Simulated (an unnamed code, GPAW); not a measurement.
# ZnBr2 (model structure) sheet: optical absorption, part 2 of 2

A sheet has no bulk dielectric constant, so the results for ZnBr2 (model structure) are given per area. The cell was made here by substitution or stacking, whether or not such a phase is known. The cell is first relaxed with the unnamed code.

GPAW 26.7.0; DFT, PBE, plane-wave PAW (GPAW data sets), scalar-relativistic, RPA, optical limit.

So far: The structure; Relaxation.

### 3. Ground state

First the ground state: is it a metal or has it a gap?

This step: DFT, PBE, plane-wave PAW (GPAW data sets), scalar-relativistic, ground state (GPAW 26.7.0).

The cell differs from the one that the last finished run ended in (c 29.575 → 19.009 Å).

File gs.py:

```python
from ase import Atoms
from ase.dft.bandgap import bandgap
from gpaw import GPAW, PW, FermiDirac

atoms = Atoms(['Br', 'Br', 'Zn'],
              cell=[[3.798026355526, 0.000000005923, 0.000000000000],
                    [1.899013172633, 3.289187311090, 0.000000000000],
                    [0.000000000000, 0.000000000000, 19.008777510000]],
              scaled_positions=[[0.666666666667, 0.666666666667, 0.421958425700],
                                [0.333333333333, 0.333333333333, 0.578041574300],
                                [1.000000000000, 0.000000000000, 0.500000000000]],
              pbc=[True, True, False])
atoms.calc = GPAW(mode=PW(500), xc='PBE', kpts={'size': (7, 7, 1), 'gamma': True},
                  occupations=FermiDirac(0.05), maxiter=150, txt='gs.txt')
print('energy (eV)', atoms.get_potential_energy())
print('Fermi level (eV)', atoms.calc.get_fermi_level())
print('valence electrons', atoms.calc.get_number_of_electrons())
print('gap (eV)', bandgap(atoms.calc, output=None)[0])
print('direct gap (eV)', bandgap(atoms.calc, direct=True, output=None)[0])
atoms.calc.write('gs.gpw')
```

On the command line:

```sh
OMP_NUM_THREADS=1 python gs.py
```

Numbers of over 12 decimals in the logs are rounded to 6 here.

The program printed:

```text
__  _  _
 | _ |_)|_||  |
 |__||  | ||/\| - 26.7.0

Versions:
  Python: 3.12.14
  ASE:    3.29.0
  Numpy:  2.5.5
  Scipy:  1.18.1
  Libxc:  7.0.0

Input parameters:
  mode=PW(ecut=500.0),
  kpts=MonkhorstPack(size=(7, 7, 1), gamma=True),
  maxiter=150,
  occupations=Occupations(name='fermi-dirac', width=0.05, fixmagmom=False),
  xc=XC(name='PBE')

Diagonalizing LCAO Hamiltonian
Converting LCAO to pw mode

        Br

            Zn
             Br

Atoms  # Å, Bohr magnetons
|   | symbol |        x |        y |         z |    initial magnetic moments |
| 0 |     Br | 3.798026 | 2.192792 |  8.020914 | ( 0.0000,  0.0000,  0.0000) |
| 1 |     Br | 1.899013 | 1.096396 | 10.987864 | ( 0.0000,  0.0000,  0.0000) |
| 2 |     Zn | 3.798026 | 0.000000 |  9.504389 | ( 0.0000,  0.0000,  0.0000) |

Unit cell  # Å
| periodic |        x |        y |         z |   lengths |    angles |
|      yes | 3.798026 | 0.000000 |  0.000000 |  3.798026 | 90.000000 |
|      yes | 1.899013 | 3.289187 |  0.000000 |  3.798026 | 90.000000 |
|       no | 0.000000 | 0.000000 | 19.008778 | 19.008778 | 60.000000 |

Number of symmetries: 12
Symmetry operations  # r_c * U_cc + t_c -> r_c
|    | kind |            matrix            |
|  0 |  C2  |  1, 0, 0,  1,-1, 0,  0, 0,-1 |
|  1 |  E   |  1, 0, 0,  0, 1, 0,  0, 0, 1 |
|  2 |  S6  |  1,-1, 0,  1, 0, 0,  0, 0,-1 |
|  3 |  σ   |  1,-1, 0,  0,-1, 0,  0, 0, 1 |
|  4 |  σ   |  0, 1, 0,  1, 0, 0,  0, 0, 1 |
|  5 |  S6  |  0, 1, 0, -1, 1, 0,  0, 0,-1 |
|  6 |  C3  |  0,-1, 0,  1,-1, 0,  0, 0, 1 |
|  7 |  C2  |  0,-1, 0, -1, 0, 0,  0, 0,-1 |
|  8 |  C2  | -1, 1, 0,  0, 1, 0,  0, 0,-1 |
|  9 |  C3  | -1, 1, 0, -1, 0, 0,  0, 0, 1 |
| 10 |  i   | -1, 0, 0,  0,-1, 0,  0, 0,-1 |
| 11 |  σ   | -1, 0, 0, -1, 1, 0,  0, 0, 1 |

BZ-sampling:
  Number of BZ points: 49
  Number of IBZ points: 8

  Monkhorst-Pack size: [7, 7, 1]
  Monkhorst-Pack shift: [0, 0, 0]

K-points  # in reciprocal-cell coordinates
|   |                                coordinates |     weight |
| 0 | (  0.00000000,   0.00000000,   0.00000000) | 0.02040816 |
| 1 | (  0.14285714,   0.14285714,   0.00000000) | 0.12244898 |
| 2 | (  0.28571429,   0.14285714,   0.00000000) | 0.12244898 |
| 3 | (  0.28571429,   0.28571429,   0.00000000) | 0.12244898 |
| 4 | (  0.42857143,  -0.28571429,   0.00000000) | 0.12244898 |
| 5 | (  0.42857143,  -0.14285714,   0.00000000) | 0.12244898 |
| 6 | (  0.42857143,   0.28571429,   0.00000000) | 0.24489796 |
| 7 | (  0.42857143,   0.42857143,   0.00000000) | 0.12244898 |

Plane wave coefficients: 6052
Cutoff: 500.0 eV

Spin-components: 1 (collinear spins)
Bands:           17
Projectors:      16
Spin-degeneracy: 2
Datatype:        complex128

Parallelization:
  kpt:    1
  domain: 1
  band:   1

Density:
  Valence electrons: 26.0
  Components: 1
  Grid points: [ 20  20 100]
  Charge: 0.0  # |e|

Potential:
  Grid points: [ 20  20 100]

species:
  Br:
    name:    Bromine
    id:
    Z:       35.0
    valence: 7
    core:    28
    charge:  0.0  # [|e|]
    compensation charges:
      type: gauss
      rc: 0.35  # [Å]
      lmax: 2
    cutoffs:
      filter: 1.98  # [Å]
      core: 2.38  # [Å]
    projectors
    | kind |    occ | energy [eV] | rcut [Å] |
    |   4s |  2.000 |     -20.121 |    1.111 |
    |   4p |  5.000 |      -7.861 |    1.111 |
    |    s |        |       7.091 |    1.111 |
    |    p |        |      19.351 |    1.111 |
    |    d |        |       0.000 |    1.111 |

    Using partial waves for Br as LCAO basis

  Zn:
    name:    Zinc
    id:
    Z:       30.0
    valence: 12
    core:    18
    charge:  0.0  # [|e|]
    compensation charges:
      type: gauss
      rc: 0.37  # [Å]
      lmax: 2
    cutoffs:
      filter: 2.14  # [Å]
      core: 2.28  # [Å]
    projectors
    | kind |    occ | energy [eV] | rcut [Å] |
    |   4s |  2.000 |      -5.977 |    1.286 |
    |   4p |  0.000 |      -1.117 |    1.270 |
    |   3d | 10.000 |     -10.142 |    1.180 |
    |    s |        |      21.234 |    1.286 |
    |    p |        |      26.095 |    1.270 |
    |    d |        |      17.070 |    1.180 |

    Using partial waves for Zn as LCAO basis

Reference energy: -190665.822111  # eV

eigensolver:
  PPCG
  Converge bands: occupied
  niter=2

density mixing:
  MSR1-Mixer
  Pratt-step length: 0.05
  Maximum mixing coefficient: 0.75
  Old densities: 10
  SVD Regularization: 0.005
  Good broyden scale: 1.0
  Trust region scale: 1.0
  Backstep threshold: 4.0
  History deletion threshold: 6.0
  Fourier metric: weight=20.0, sigma=0.015

occupation numbers:
  Fermi-Dirac:
    width: 0.0500  # eV

poisson solver:
  ecut: 4000.0  # eV

xc functional:
  name: PBE with 2 nearest neighbor stencil

convergence criteria:
- Maximum [total energy] change in last 3 cyles: 0.0005 eV / valence electron
- Maximum integral of absolute [dens]ity change: 0.0001 electrons / valence electron
- Maximum integral of absolute [eigenst]ate change: 4e-08 eV^2 / valence electron
maximum number of iterations: 150

SCF iterations
|iter     |      energy | eigst |  dens |
|iter:   1||   -7.243400 | -0.08 |       |
|iter:   2||   -7.160256 | -1.73 | -1.30 |
|iter:   3||   -6.889337 | -1.01 | -1.34 |
|iter:   4||   -6.884641 | -2.07 | -1.85 |
|iter:   5||   -6.885413c| -3.37 | -2.36 |
|iter:   6||   -6.885383c| -3.97 | -3.26 |
|iter:   7||   -6.885392c| -4.66 | -3.70 |
|iter:   8||   -6.885394c| -5.30 | -4.13c|
|iter:   9||   -6.885394c| -6.60 | -4.74c|
|iter:  10||   -6.885394c| -7.39 | -5.39c|
|iter:  11||   -6.885394c| -8.08c| -5.79c|

Converged in 11 steps
Energy contributions relative to reference atoms: (reference = -190665.822111)

Energy contributions:
  Kinetic:          17.538476
  Coulomb:         -15.293186
  Zero:             -0.047948
  External:          0.000000
  Xc:               -9.082736
  Entropy:          -0.000000
  Spinorbit:         0.000000
  ----------------------------
  Free energy:      -6.885394
  Extrapolated:     -6.885394

dipole moment: (3.522755, -6.101610, -0.000029)  # |e|*Ang

Fermi level: -2.171
Eigenvalues  # (at kpt = [0.000, 0.000, 0.000])
| band index |      eig [eV] | occ [0-2] |
|          0 |       -18.305 |     2.000 |
|        ... |               |           |
|          5 |        -9.427 |     2.000 |
|          6 |        -9.427 |     2.000 |
|          7 |        -7.685 |     2.000 |
|          8 |        -5.040 |     2.000 |
|          9 |        -4.565 |     2.000 |
|         10 |        -4.565 |     2.000 |
|         11 |        -4.312 |     2.000 |
|         12 |        -4.312 |     2.000 |
|         13 |        -0.761 |     0.000 |
|         14 |         1.236 |     0.000 |
|         15 |         3.658 |     0.000 |
|         16 |         3.658 |     0.000 |

Gap: 3.520 eV
Transition (v -> c):
  (s=0, k=1, n=12, [0.14, 0.14, 0.00]) -> (s=0, k=0, n=13, [0.00, 0.00, 0.00])
Direct/indirect transitions are different
Direct gap: 3.551 eV
Transition at: (s=0, k=0, n=12, [0.00, 0.00, 0.00])
vacuum-level: 2.804  # V

--- standard output ---
energy (eV) -6.885394
Fermi level (eV) -2.171484
valence electrons 26.0
gap (eV) 3.519892
direct gap (eV) 3.551230
```

This step gave:

```
energy                 : -6.885 eV
Fermi energy           : -2.171 eV
gap on the k-mesh      : 3.520 eV
direct gap on the mesh : 3.551 eV
electrons              : 26
```

There is a gap, 3.52 eV on this mesh (points off the mesh can give less), so no carriers' term is needed.

### 4. Bands for the response

At the fixed density, many empty bands are solved on the mesh of the response, since the spectrum sums over them.

This step: DFT, PBE, plane-wave PAW (GPAW data sets), scalar-relativistic, bands at fixed density (GPAW 26.7.0).

File nscf.py:

```python
from ase.dft.bandgap import bandgap
from gpaw import GPAW, FermiDirac

calc = GPAW('gs.gpw').fixed_density(kpts={'size': (17, 17, 1), 'gamma': True}, nbands=58, convergence={'bands': 52},
                                    occupations=FermiDirac(0.001), txt='nscf.txt')
print('gap (eV)', bandgap(calc, output=None)[0])
print('direct gap (eV)', bandgap(calc, direct=True, output=None)[0])
print('top band over the Fermi level (eV)', min(calc.get_eigenvalues(kpt=k)[51] for k in range(len(calc.get_ibz_k_points()))) - calc.get_fermi_level())
calc.write('full.gpw', mode='all')
```

On the command line:

```sh
OMP_NUM_THREADS=1 python nscf.py
```

The program printed:

```text
Diagonalizing LCAO Hamiltonian
Converting LCAO to pw mode
convergence criteria:
- Maximum integral of absolute [eigenst]ate change: 4e-08 eV^2 / valence electron
maximum number of iterations: 150

SCF iterations
|iter     |      energy | eigst |  dens |
|iter:   1||             | +3.78 |       |
|iter:   2||             | +2.48 |       |
|iter:   3||             | +1.96 |       |
|iter:   4||             | +1.14 |       |
|iter:   5||             | +0.53 |       |
|iter:   6||             | -0.40 |       |
|iter:   7||             | -1.05 |       |
|iter:   8||             | -1.95 |       |
|iter:   9||             | -2.60 |       |
|iter:  10||             | -3.44 |       |
|iter:  11||             | -4.04 |       |
|iter:  12||             | -4.75 |       |
|iter:  13||             | -5.38 |       |
|iter:  14||             | -6.05 |       |
|iter:  15||             | -6.67 |       |
|iter:  16||             | -7.12 |       |
|iter:  17||             | -7.59c|       |
SCF steps: 17
  __  _  _
 | _ |_)|_||  |
 |__||  | ||/\| - 26.7.0

Versions:
  Python: 3.12.14
  ASE:    3.29.0
  Numpy:  2.5.5
  Scipy:  1.18.1
  Libxc:  7.0.0

Input parameters:
  mode=PW(ecut=500.0),
  convergence={'bands': 52},
  gpts=array([ 20,  20, 100]),
  kpts=MonkhorstPack(size=(17, 17, 1), gamma=True),
  maxiter=150,
  nbands=58,
  occupations=Occupations(name='fermi-dirac', width=0.001, fixmagmom=False),
  parallel={},
  xc=XC(name='PBE')

--- standard output ---
gap (eV) 3.506212
direct gap (eV) 3.551230
top band over the Fermi level (eV) 18.197173
```

Numbers from this step:

```
gap on the k-mesh : 3.506 eV
```

### 5. Dielectric function, RPA

Transitions between filled and empty bands, summed over the zone, give the optical response, so mesh, band count and broadening shape it.

The induced potential is part of this response.

This step: DFT, PBE, plane-wave PAW (GPAW data sets), scalar-relativistic, RPA, optical limit (GPAW 26.7.0).

File df.py:

```python
from gpaw.response.df import DielectricFunction

df = DielectricFunction('full.gpw', frequencies={'type': 'nonlinear', 'domega0': 0.03, 'omega2': 8},
                        ecut=60,
                        eta=0.2,
                        nbands=52,
                        truncation='2D',
                        txt='df.txt')
for direction in ['x', 'z']:
    df.get_polarizability(xc='RPA', direction=direction, filename=f'df_{direction}.csv')
```

On the command line:

```sh
OMP_NUM_THREADS=1 python df.py
```

The program printed:

```text
Using integrator: PointIntegrator
NonLinearFrequencyDescriptor(from 0.000 to 36.000 eV, 420 points)
Nonperiodic BCs:  [False False  True]
Using integrator: PointIntegrator
NonLinearFrequencyDescriptor(from 0.000 to 36.000 eV, 420 points)
Nonperiodic BCs:  [False False  True]

Calculating chi0 body with:
    Ground state adapter containing:
    Number of spins: 1
    Number of kpoints: 289
    Number of irreducible kpoints: 33
    Number of completely occupied states: 13
    Number of partially occupied states: 13

    Linear response parametrization:
    q_c: [0.0, 0.0, 0.0]
    Number of frequency points: 420
    Planewave cutoff: 60.0
    Number of bands: 52
    Number of planewaves: 271
    Broadening (eta): 0.2

Integrating chi0 body.

Symmetries of q_c:
    Direct symmetries (Uq -> q): 12
    Indirect symmetries (TUq -> q): 0
In total 12 allowed symmetries.

33 groups of equivalent kpoints. 88.581315% reduction.

Integral kind: spectral function

Calculating chi0 optical extensions with:
    Ground state adapter containing:
    Number of spins: 1
    Number of kpoints: 289
    Number of irreducible kpoints: 33
    Number of completely occupied states: 13
    Number of partially occupied states: 13

    Linear response parametrization:
    Number of frequency points: 420
    Planewave cutoff: 60.0
    Number of bands: 52
    Number of planewaves: 271
    Broadening (eta): 0.2
Integrating chi0 head and wings.

Symmetries of q_c:
    Direct symmetries (Uq -> q): 12
    Indirect symmetries (TUq -> q): 0
In total 12 allowed symmetries.

33 groups of equivalent kpoints. 88.581315% reduction.

Integral kind: spectral function wings
```

Numbers from this step:

```
static polarisability along x : 1.615 Å
strongest absorbance peak     : 6.669 eV
peak absorbance               : 12.87 %
```

Some rows of df_x.csv (energy; Re and Im without local fields; Re and Im with them):

```text
0.000000, 1.921862, 0.000000, 1.615434, 0.000000
0.460735, 1.931702, 0.008651, 1.623474, 0.007069
0.943989, 1.964131, 0.018573, 1.649975, 0.015182
1.451455, 2.026204, 0.031207, 1.700731, 0.025531
1.984998, 2.131363, 0.049513, 1.786826, 0.040584
2.546682, 2.308188, 0.081373, 1.932014, 0.067007
3.138794, 2.633632, 0.160187, 2.201255, 0.133780
3.763875, 3.250818, 0.669987, 2.709021, 0.583154
4.424758, 3.345761, 1.433944, 2.660779, 1.188800
5.124608, 2.989406, 3.550543, 2.648080, 2.530626
5.866977, 1.796416, 2.494610, 1.523681, 2.090110
6.655862, 0.520100, 4.187719, 0.755843, 3.504351
7.495775, 0.136934, 2.028902, -0.187934, 1.719630
8.391833, -0.271988, 2.414357, -0.208747, 1.870348
9.349861, -0.666335, 2.311768, -0.338703, 1.813018
10.376517, -1.064041, 1.794039, -0.554260, 1.425959
11.479449, -0.943258, 1.154932, -0.595765, 1.021444
12.667487, -0.892857, 0.848330, -0.622436, 0.819577
13.950874, -0.830269, 0.705468, -0.531569, 0.685395
```

The absorbance of the free sheet, E ∥ x has structure finer than the step of the table below, so its rows give means over 0.5 eV, whole bins alone (the curve runs from 0 to 15.0 eV). Peaks (eV: height): 6.66: 12.9, 9.28: 9.84.

Values under the direct gap are tails of Lorentzian lines. Absorbance of the free sheet, E ∥ x against photon energy; means over each step:

photon energy (eV), absorbance of the free sheet, E ∥ x (%) and a bar:
```
      0.5        0.0 
      1.0        0.0 
      1.5        0.0 
      2.0        0.1 
      2.5        0.1 
      3.0        0.2 #
      3.5        0.7 ##
      4.0        2.3 ######
      4.5        3.5 #########
      5.0        6.2 ################
      5.5        7.7 ####################
      6.0        7.8 ####################
      6.5       11.6 ##############################
      7.0       11.0 ############################
      7.5        7.9 ####################
      8.0        8.8 #######################
      8.5        8.7 #######################
      9.0        8.9 #######################
      9.5        9.3 ########################
     10.0        8.6 ######################
     10.5        8.4 ######################
     11.0        7.4 ###################
     11.5        6.9 ##################
     12.0        6.7 #################
     12.5        6.4 #################
     13.0        5.6 ###############
     13.5        5.4 ##############
     14.0        5.6 ###############
     14.5        4.8 ############
```

The Im polarisability per area has structure finer than the step of the table below, so its rows give means over 0.5 eV, whole bins alone (the curve runs from 0 to 15.0 eV). Peaks (eV: height): E ∥ x 5.22: 2.76, 6.66: 3.50; E ∥ z 10.59: 0.199.

Values under the direct gap are tails of Lorentzian lines. Im polarisability per area against photon energy; means over each step:

```csv
photon energy (eV),E ∥ x (Å),E ∥ z (Å)
0.5,0.00772,3.1e-4
1.0,0.0163,6.3e-4
1.5,0.0268,9.7e-4
2.0,0.0414,0.00136
2.5,0.0650,0.00182
3.0,0.114,0.00243
3.5,0.306,0.00342
4.0,0.903,0.00614
4.5,1.25,0.0154
5.0,2.09,0.0255
5.5,2.40,0.0282
6.0,2.21,0.0286
6.5,3.19,0.0239
7.0,2.80,0.0501
7.5,1.79,0.0895
8.0,1.90,0.0882
8.5,1.78,0.110
9.0,1.71,0.114
9.5,1.70,0.134
10.0,1.47,0.160
10.5,1.38,0.190
11.0,1.14,0.178
11.5,1.02,0.147
12.0,0.947,0.140
12.5,0.863,0.167
13.0,0.724,0.241
13.5,0.660,0.280
14.0,0.671,0.326
14.5,0.545,0.365
```

Table of Re polarisability per area by photon energy:

```csv
photon energy (eV),E ∥ x (Å),E ∥ z (Å)
0.0,1.62,0.346
0.5,1.62,0.346
1.0,1.65,0.348
1.5,1.71,0.350
2.0,1.79,0.353
2.5,1.92,0.356
3.0,2.12,0.362
3.5,2.49,0.369
4.0,2.69,0.379
4.5,2.65,0.389
5.0,2.88,0.390
5.5,1.57,0.396
6.0,1.68,0.399
6.5,1.46,0.421
7.0,-0.270,0.452
7.5,-0.181,0.445
8.0,0.175,0.437
8.5,-0.224,0.454
9.0,-0.00777,0.444
9.5,-0.433,0.462
10.0,-0.409,0.464
10.5,-0.578,0.449
11.0,-0.650,0.409
11.5,-0.595,0.427
12.0,-0.548,0.466
12.5,-0.630,0.520
13.0,-0.608,0.549
13.5,-0.526,0.543
14.0,-0.545,0.524
14.5,-0.595,0.514
```

### 6. Results

```yaml
static_polarisability_along_x: 1.62 Å
strongest_absorbance_peak: 6.67 eV
peak_absorbance: 12.9 %
```

At this level (PBE, RPA) the ZnBr2 sheet has a static in-plane polarisability of 1.62 Å and absorbs 0.1 % of green light at normal incidence. In the base run the highest peak of the absorbance is 12.9 % of normally incident light, at 6.67 eV (E ∥ x, up to 15 eV). On the mesh the gap is 3.51 eV and the least direct gap 3.55 eV. Excitons and phonon-assisted transitions are missing; PBE gaps are as a rule too small, which pulls the onset down and the polarisability up. The sum runs over mesh points, so small or evenly spaced maxima can still be ripples of the mesh. GPAW gives the polarisability directly, with the Coulomb interaction cut off across the sheet. The mesh misses the corner K of the hexagonal zone, so gaps read from it can be too wide where band edges lie there. In this version of GPAW the matrix elements of the optical limit are incomplete, which can lower ε − 1 by up to a tenth where first-row anions or d states rule, and shift it by more in d metals.

[Machine, clock and banner lines and Python warnings are left out of the logs.]

[Logs are printed without paths, hosts, clocks, repeated set-up lines and the standing remarks that a program may print on its own settings, such as how far it seeks lower states.]

[Hosts, paths, dates, database ids (printed as entryN), source tags and the programs' standing remarks are cut or masked in the printed files.]
